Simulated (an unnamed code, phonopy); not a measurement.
# CaF2 (Fluorite): optical frequency at Gamma without the LO-TO term, mode 4 against V/V0, fitted and tested on a withheld row

System: CaF2 (Fluorite), 1 Ca and 2 F in the cell, space group Fm-3m. Cell as run: a = 3.766, b = 3.766, c = 3.766 Å, angles 60.0, 60.0, 60.0°, 3 atoms. From the study “Grüneisen parameters and expansion of CaF2 (Fluorite, Fm-3m)”.

Method: DFT LDA, scalar-relativistic, plane waves, PAW (unnamed code). Settings shared by all rows: cutoff 420 eV.

Results; the value marked ? is withheld:

```
 V/V0  optical frequency at Gamma without the LO-TO term, mode 4 (cm⁻¹)
 0.97                                                            299.47
0.985                                                                 ?
    1                                                            277.53
1.015                                                            266.89
 1.03                                                            256.46
 1.05                                                            242.84
```

Fit the rows given and predict the optical frequency at Gamma without the LO-TO term, mode 4 at V/V0 = 0.985.

**Law.** A mode with a constant Grüneisen parameter γ obeys ln ω = const − γ ln V, a straight line in u = ln(V/1.015). In symbols, ln ω = c0 + c1 u, with optical frequency at Gamma without the LO-TO term, mode 4 in cm⁻¹.

**Fit.** Least squares on 5 rows: the means are -0.002333 for u and 5.59082 for ln ω; the sums about the means are Sxx = 0.00361546 and Sxy = -0.00954357. So c1 = Sxy/Sxx = -2.6397 and c0 = 5.59082 − c1 × (-0.002333) = 5.5847.

```
 V/V0          u    ln ω  computed      fit  computed − fit
 0.97  -0.045348  5.7020    299.47  300.187          -0.717
    1  -0.014889  5.6259    277.53  276.996           0.534
1.015          0  5.5868    266.89  266.320           0.570
 1.03    0.01467  5.5470    256.46  256.204           0.256
 1.05   0.033902  5.4924    242.84  243.522          -0.682
```

The slope gives γ = −c1 = 2.64: the frequency falls as the cell expands.

**Prediction.** At V/V0 = 0.985, u = -0.030002, the fit gives ln ω = 5.6639, so the law predicts 288.270 cm⁻¹. The computed value is 288.38 cm⁻¹, 0.110 above the prediction (under 0.1 % of it). The row lies between fitted rows, so this is an interpolation.

Wall times in the study that this comes from, which may hold more runs than are used here (unnamed code, LDA, CaF2, 3 atoms, cutoff 420 eV), all on 8 threads of Arm Neoverse V1, shared host:

| run | k-mesh | q-mesh | runs | wall time |
| --- | --- | --- | --- | --- |
| SCF | 6×6×6 | – | 1 | 0.8 s |
| cell relaxation | 8×8×8 | – | 2 | 0.79 to 1.8 s each |
| DFPT phonons | 8×8×8 | 4×4×4 | 6 | 40 to 44 s each |
| SCF | 8×8×8 | – | 5 | 0.32 to 0.86 s each |

[Logs are printed without paths, hosts, clocks, repeated set-up lines and the standing remarks that a program may print on its own settings, such as how far it seeks lower states.]

[Hosts, paths, dates, database ids (printed as entryN), source tags and the programs' standing remarks are cut or masked in the printed files.]

[A step with changed settings may run another functional than the one named; its input shows which.]
